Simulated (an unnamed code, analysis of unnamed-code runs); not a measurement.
# Does V_C go to the (001) surface of MgAl2C2?, part 2 of 2

Question: does neutral V_C prefer the (001) surface of MgAl2C2 or the inside, and by how much? The same defect is put at one site in each of several layers from the top towards the middle of one slab. Model: a cell of 90 host atoms with 1 C taken out.

unnamed code; plane-wave PAW DFT, PBEsol; a slab with vacuum, neutral defects.

So far. Step 2 (The clean slab): On a dense mesh the slab's energy differs by 84 meV an atom, so the supercells take one more k-point along each vector. Step 3 (Does the supercell reconstruct?): Atoms end at most 0.02 Å from the small cell's positions, so the small cell's structure is at least a local minimum.

## (4) The defect, layer by layer

Level of this step: plane-wave PAW DFT, PBEsol, periodic cell with vacuum; relaxation of a neutral defect in a slab; PAW set soft_1 (unnamed code).

Each layer's defect is relaxed from random displacements, at more than one total moment, because the electrons or holes left behind may pair or not. Layer 1 is shown in full.

Input file layer1_M0.relax/input.yaml:

```yaml
crystal:
  lattice:
    - [10.171938, 0.0, 0.0]
    - [-5.085969, 8.809158, 0.0]
    - [0.0, 0.0, 23.0]
  atoms:
    - { symbol: Mg, position: [-0.00056116, 0.0001765, 0.37434471] }
    - { symbol: Mg, position: [-0.00060291, 0.00026805, 0.62518337] }
    - { symbol: Al, position: [0.11054116, 0.22242455, 0.46207019] }
    - { symbol: Al, position: [0.22165942, 0.11126833, 0.28763393] }
    - { symbol: Al, position: [0.11050772, 0.2224642, 0.7119066] }
    - { symbol: Al, position: [0.22163658, 0.11131423, 0.5374646] }
    - { symbol: C, position: [0.22164003, 0.1113058, 0.44213292] }
    - { symbol: C, position: [0.11055023, 0.22238576, 0.30555678] }
    - { symbol: C, position: [0.22162175, 0.11134995, 0.69397147] }
    - { symbol: C, position: [0.11053219, 0.22243375, 0.55739823] }
    - { symbol: Mg, position: [-0.00057251, 0.33350492, 0.37434441] }
    - { symbol: Mg, position: [-0.000579, 0.33358287, 0.62518311] }
    - { symbol: Al, position: [0.11053855, 0.55575683, 0.46207735] }
    - { symbol: Al, position: [0.22166913, 0.44461252, 0.28763359] }
    - { symbol: Al, position: [0.11050133, 0.55580536, 0.71189323] }
    - { symbol: Al, position: [0.22165134, 0.44465441, 0.53745859] }
    - { symbol: C, position: [0.22165045, 0.44464488, 0.44213617] }
    - { symbol: C, position: [0.11054626, 0.55571379, 0.30555513] }
    - { symbol: C, position: [0.22160957, 0.44468958, 0.69397104] }
    - { symbol: C, position: [0.11053143, 0.55575691, 0.55738754] }
    - { symbol: Mg, position: [-0.00056818, 0.66681987, 0.37435269] }
    - { symbol: Mg, position: [-0.00063574, 0.66690917, 0.62519599] }
    - { symbol: Al, position: [0.11052146, 0.88907619, 0.46207766] }
    - { symbol: Al, position: [0.22165751, 0.77793871, 0.28763776] }
    - { symbol: Al, position: [0.11050132, 0.88913053, 0.71189314] }
    - { symbol: Al, position: [0.22162377, 0.77798022, 0.53747036] }
    - { symbol: C, position: [0.22162554, 0.77796401, 0.44212285] }
    - { symbol: C, position: [0.11054666, 0.88905217, 0.30556176] }
    - { symbol: C, position: [0.22162447, 0.77802523, 0.69395067] }
    - { symbol: C, position: [0.11051469, 0.8890919, 0.55738718] }
    - { symbol: Mg, position: [0.33273879, 0.000144, 0.37435659] }
    - { symbol: Mg, position: [0.33274611, 0.00022929, 0.62519952] }
    - { symbol: Al, position: [0.44386855, 0.22241436, 0.46207754] }
    - { symbol: Al, position: [0.55497913, 0.111278, 0.28763459] }
    - { symbol: Al, position: [0.44384526, 0.22243766, 0.71190599] }
    - { symbol: Al, position: [0.55497846, 0.11131802, 0.5374695] }
    - { symbol: C, position: [0.55498526, 0.11131773, 0.44212528] }
    - { symbol: C, position: [0.44388097, 0.22240267, 0.30555287] }
    - { symbol: C, position: [0.55496371, 0.11133426, 0.69396812] }
    - { symbol: C, position: [0.44386357, 0.22241887, 0.55739762] }
    - { symbol: Mg, position: [0.33277636, 0.33350163, 0.37434571] }
    - { symbol: Mg, position: [0.33271822, 0.33353053, 0.62519207] }
    - { symbol: Al, position: [0.44387817, 0.55576701, 0.4620736] }
    - { symbol: Al, position: [0.55499986, 0.44462662, 0.28762745] }
    - { symbol: Al, position: [0.44382812, 0.55578029, 0.7118982] }
    - { symbol: Al, position: [0.55496423, 0.44464721, 0.53746175] }
    - { symbol: C, position: [0.55496496, 0.4446391, 0.44213767] }
    - { symbol: C, position: [0.44389127, 0.55573801, 0.30556064] }
    - { symbol: C, position: [0.4438682, 0.55577241, 0.55740115] }
    - { symbol: Mg, position: [0.3327528, 0.66682792, 0.37434891] }
    - { symbol: Mg, position: [0.3327193, 0.66687299, 0.62519237] }
    - { symbol: Al, position: [0.44385324, 0.88908571, 0.4620799] }
    - { symbol: Al, position: [0.55499724, 0.77796027, 0.28763952] }
    - { symbol: Al, position: [0.44385219, 0.88911309, 0.71189619] }
    - { symbol: Al, position: [0.55498032, 0.77799856, 0.53746632] }
    - { symbol: C, position: [0.55497341, 0.77798236, 0.44213412] }
    - { symbol: C, position: [0.44387832, 0.88906402, 0.30556638] }
    - { symbol: C, position: [0.55495087, 0.77799567, 0.69396108] }
    - { symbol: C, position: [0.44385175, 0.88909917, 0.55738468] }
    - { symbol: Mg, position: [0.6660723, 0.00018676, 0.37434985] }
    - { symbol: Mg, position: [0.66611192, 0.00023995, 0.62519775] }
    - { symbol: Al, position: [0.77719027, 0.22243916, 0.46207461] }
    - { symbol: Al, position: [0.88831994, 0.11126405, 0.28763275] }
    - { symbol: Al, position: [0.77718427, 0.22246734, 0.71189969] }
    - { symbol: Al, position: [0.88831223, 0.11135008, 0.53745346] }
    - { symbol: C, position: [0.88831612, 0.11134396, 0.44212836] }
    - { symbol: C, position: [0.77720693, 0.22238315, 0.30554305] }
    - { symbol: C, position: [0.88828331, 0.11133978, 0.69397859] }
    - { symbol: C, position: [0.77719996, 0.22245928, 0.55739227] }
    - { symbol: Mg, position: [0.66607881, 0.33350272, 0.37434957] }
    - { symbol: Mg, position: [0.66607426, 0.33355722, 0.62518461] }
    - { symbol: Al, position: [0.77717594, 0.55576368, 0.46206994] }
    - { symbol: Al, position: [0.8883207, 0.44460771, 0.28762436] }
    - { symbol: Al, position: [0.77715981, 0.55578405, 0.71190081] }
    - { symbol: Al, position: [0.88830487, 0.44468395, 0.53745662] }
    - { symbol: C, position: [0.88830808, 0.44466566, 0.44213476] }
    - { symbol: C, position: [0.77721141, 0.55571904, 0.30555955] }
    - { symbol: C, position: [0.88828473, 0.44469141, 0.69396546] }
    - { symbol: C, position: [0.7771822, 0.55577705, 0.55739613] }
    - { symbol: Mg, position: [0.66608425, 0.66684672, 0.37434092] }
    - { symbol: Mg, position: [0.66606752, 0.66688254, 0.62518485] }
    - { symbol: Al, position: [0.7771873, 0.88910838, 0.4620655] }
    - { symbol: Al, position: [0.88832453, 0.77793416, 0.2876339] }
    - { symbol: Al, position: [0.77716868, 0.88910496, 0.71190092] }
    - { symbol: Al, position: [0.88828784, 0.77800437, 0.53745633] }
    - { symbol: C, position: [0.88829219, 0.77798582, 0.442134] }
    - { symbol: C, position: [0.77721614, 0.88905375, 0.30556626] }
    - { symbol: C, position: [0.88827889, 0.77799853, 0.69396608] }
    - { symbol: C, position: [0.77719934, 0.88913488, 0.55739466] }
basis:
  ecutwfc: 420
  xc_grid: 2
hamiltonian:
  xc: pbesol
  pseudopotentials: { kind: paw, paw: { folder: soft_1 }, xc_functional: pbe }
kpoints:
  mp_grid: { grid: [2, 2, 1] }
scf:
  occupations: { method: fermi_dirac, width: 0.01 }
  max_iter: 80
output:
  forces: true
relax:
  f_tol: 0.03
  max_steps: 90
  random_displacement: { amplitude: 0.05, seed: 2038 }
```

Command:

```
$ dft run input.yaml --threads 32 --pin off --max-ram 84787MiB --backend cuda --events-out ev --progress --plain --runs-dir out --max-vram 78GiB
```

Output:

```text
[... repeated set-up lines and file paths are left out, and long positions are rounded to six places ...]
[...]
Crystal: 89 atoms, lattice volume = 2060.943 Å³
Basis set: ecut = 420 eV, 40121 PW (Γ), exchange–correlation on 144×144×320 points (8 copies of the dense FFT grid, shifted against one another)
Bands: 303, of which v1, the nominal top of the filled ones, is band 214 counted from 1 (213 counted from 0)
[...]
relax step   1: F+E_penalty+E_count = -61921.84170872 eV  Δ(F+E_penalty+E_count) = +0.000e0 eV  max|allowed force component| = 1.415e0 eV/Å  Δτ_max = 0.0000 Å  (21 SCF iters, dr2 threshold 2.25e-5 eV, [...]
[...]
relax step   9: F+E_penalty+E_count = -61923.58582839 eV  Δ(F+E_penalty+E_count) = -3.437e-4 eV  max|allowed force component| = 1.689e-2 eV/Å  Δτ_max = 0.0099 Å  (6 SCF iters, accepted)
[...]
relax step  12: F+E_penalty+E_count = -61923.58862568 eV  Δ(F+E_penalty+E_count) = -1.867e-3 eV  max|allowed force component| = 2.961e-2 eV/Å  Δτ_max = 0.0340 Å  (8 SCF iters, accepted)
[...]
```

Run time: 12 s. Hardware: 1 × NVIDIA GB200 with 32 threads of Arm Neoverse V2, shared host; peak memory 1.4 GiB.

Relaxation path:

```tsv
step	energy less that of the first step (eV)	largest force component (eV/Å)
1	0.0000	1.4147
2	-1.3096	0.8314
3	-1.7155	0.0980
4	-1.6904	0.3847
5	-1.7356	0.1032
6	-1.7416	0.0553
7	-1.7431	0.0271
8	-1.7438	0.0170
9	-1.7441	0.0169
10	-1.7450	0.0213
11	-1.7448	0.0619
12	-1.7469	0.0296
```

Relaxation steps 4, 11 were tried and not accepted.

The atoms that moved most (Å, from the sites as typed, ahead of the random displacement, the mean shift of all atoms taken out):

```tsv
atom	dx	dy	dz	length
Al45	-0.037	-0.033	0.330	0.333
Al35	-0.025	0.049	0.184	0.192
Mg51	0.102	-0.054	0.063	0.131
Mg32	0.004	0.077	0.033	0.084
Mg42	-0.065	-0.022	-0.029	0.075
Mg71	0.034	-0.043	-0.039	0.067
C58	0.010	-0.044	0.047	0.065
Mg81	-0.025	0.044	-0.030	0.058
```

The atoms nearest to the centre after the run:

```tsv
atom	distance (Å)
Al74	1.952
Al35	2.000
Al45	2.106
Mg81	2.571
Mg71	2.583
Mg42	2.589
C58	3.347
C39	3.359
C9	3.367
C88	3.367
C19	3.375
C78	3.392
```

All relaxations:

```tsv
layer	depth (Å)	moment (μB)	outcome	structures computed	largest displacement from the input (Å)	time
1	0.41	0	converged	12	0.33	12 s
1	0.41	2	converged	8	0.19	16 s
2	3.55	0	converged	12	0.15	13 s
2	3.55	2	converged	9	0.14	18 s
```

The relaxation ends 20 meV an atom lower than the displaced start, with a largest force component of 0.030 eV/Å.

## (5) Energies and states

Single points on the relaxed structures give the energies, all at one sampling, and show where the defect's states lie.

Input file layer1_M0.point.pbesol/input.yaml:

```yaml
crystal:
  lattice:
    - [10.171938, 0.0, 0.0]
    - [-5.085969, 8.809158, 0.0]
    - [0.0, 0.0, 23.0]
  atoms:
    - { symbol: Mg, position: [-6.522e-05, -3.786e-05, 0.3739242] }
    - { symbol: Mg, position: [-0.00267631, 0.00019713, 0.62423612] }
[... 32 atom lines left out ...]
    - { symbol: Al, position: [0.44418488, 0.22787036, 0.71980108] }
[... 6 atom lines left out ...]
    - { symbol: Mg, position: [0.32512004, 0.33096955, 0.62379863] }
[... 2 atom lines left out ...]
    - { symbol: Al, position: [0.43837571, 0.55194174, 0.72612401] }
[... 25 atom lines left out ...]
    - { symbol: Mg, position: [0.66695048, 0.32859414, 0.6233803] }
[... 2 atom lines left out ...]
    - { symbol: Al, position: [0.77190762, 0.55114034, 0.71116967] }
[... 6 atom lines left out ...]
    - { symbol: Mg, position: [0.66612833, 0.67175368, 0.62377876] }
[... 7 atom lines left out ...]
    - { symbol: C, position: [0.77716755, 0.88905785, 0.55696239] }
basis:
  ecutwfc: 420
  xc_grid: 2
hamiltonian:
  xc: pbesol
  pseudopotentials: { kind: paw, paw: { folder: soft_1 }, xc_functional: pbe }
kpoints:
  mp_grid: { grid: [2, 2, 1] }
scf:
  occupations: { method: fermi_dirac, width: 0.01 }
  max_iter: 100
output:
  forces: true
  eigenvalues: true
  eigenstates: { localisation: true }
  populations: true
checkpoint:
  write: "../layer1_M0.point.pbesol.run"
  compress: false
  write_wavefunctions: false
  write_every: 100000
```

Output:

```text
[...]
Crystal: 89 atoms, lattice volume = 2060.943 Å³
Basis set: ecut = 420 eV, 40121 PW (Γ), exchange–correlation on 144×144×320 points (8 copies of the dense FFT grid, shifted against one another)
Bands: 303, of which v1, the nominal top of the filled ones, is band 214 counted from 1 (213 counted from 0)
[...]
SCF iter   2: F=—  HF=-62103.631384 eV  |F-HF|=—  |Δ(HF+E_count)|=    9.09e1  Δρ=1.36e-1  dr2=1.94e3  ethr=3.10e-3  ⟨swp⟩=14.0  Hψ=6325  notcnv=0  defer=303  recentre
[...]
SCF iter  16: F=—  HF=-61923.588623 eV  |F-HF|=—  |Δ(HF+E_count)|=   3.60e-6  Δρ=4.13e-6  dr2=6.48e-7  ethr=6.91e-10  ⟨swp⟩=3.0  Hψ=1450  notcnv=0  defer=324
SCF iter  17: F=-61923.588626 eV  HF=-61923.588626 eV  |F-HF|=2.40e-8  |Δ(HF+E_count)|=   2.32e-6  Δρ=1.12e-6  dr2=5.74e-8  ethr=2.34e-11  ⟨swp⟩=24.8  Hψ=10674  notcnv=0
SCF 1 converged in 17 iterations: F = -61923.588626 eV  dr2 = 5.74e-8
[...]
SCF converged after 17 iterations
[...]
--- Löwdin populations: 89 sites ---
[...]
spilling = 0.009991 (of n_electrons = 428.000000)
[...]
```

Elapsed: 4.2 s, on 1 × NVIDIA GB200 with 32 threads; peak memory 2.8 GiB; 37 s of CPU time.

The column dr2 measures how far the density is from self-consistency, as an energy; F and HF (Harris–Foulkes) agree once it is small.

States next to the filling edge at the first k-point, on the run's own zero (eigenstates.tsv). The participation number counts the atoms that a state is spread over, of 89; bands count from 0.

```tsv
spin	band	energy (eV)	occupation	participation	largest share on	share
both	208	1.671	2.00	15.0	C68	0.12
both	209	1.895	2.00	41.4	C59	0.04
both	210	1.896	2.00	41.3	C30	0.04
both	211	2.075	2.00	21.3	C67	0.07
both	212	2.075	2.00	21.4	C87	0.07
both	213	3.115	2.00	12.2	Al45	0.19
both	214	3.958	0.00	39.8	Al45	0.08
both	215	4.056	0.00	12.6	Al45	0.21
both	216	4.173	0.00	9.6	Al74	0.25
both	217	4.328	0.00	43.3	Al25	0.06
both	218	4.366	0.00	49.8	Al5	0.07
```

Under PBEsol, periodic cell with vacuum at the first k-point of a 2×2×1 Γ-centred mesh, the highest filled state is spread over 12 of 89 atoms, and the lowest empty one, 0.84 eV above it, is spread over 40 of 89 atoms.

Against the clean slab and C (diamond):

```tsv
layer	depth (Å)	total moment (μB)	formation energy (eV)	against the deepest layer (eV)
1	0.41	0	2.31	-0.71
1	0.41	2	2.43	-0.59
2	3.55	0	3.02	0.00
2	3.55	2	3.08	0.06
```

## (6) Outcome

```yaml
highest_less_deepest_of_the_layers_obtained_pbesol: -0.71 eV
layer_of_the_lowest_energy_pbesol: 1
```

Under PBEsol V_C is 0.71 eV lower in layer 1 than in layer 2, 3.5 Å down, so it segregates to the surface. At 600 K the Boltzmann factor between the best layer and the deepest is about 10^6 a site, entropy of vibration left out. The clean slab's gap at this sampling is 1.82 eV. Limits: neutral states alone; one site a layer, which need not be the same crystallographic site in every layer, at most four layers; one defect on one side of the slab, 10.2 Å from its images and with no dipole correction; the deepest layer of so thin a slab is not yet bulk, and the thickness was not varied; the in-plane lattice is the database's, not relaxed here; no adsorbates, no temperature.

[Logs are printed without paths, hosts, clocks, repeated set-up lines and the standing remarks that a program may print on its own settings, such as how far it seeks lower states.]

[Hosts, paths, dates, database ids (printed as entryN), source tags and the programs' standing remarks are cut or masked in the printed files.]

[Maps of the electrostatic potential energy from the unnamed code leave out the sawtooth potential of an applied field or a dipole correction, so their vacuum need not be flat.]
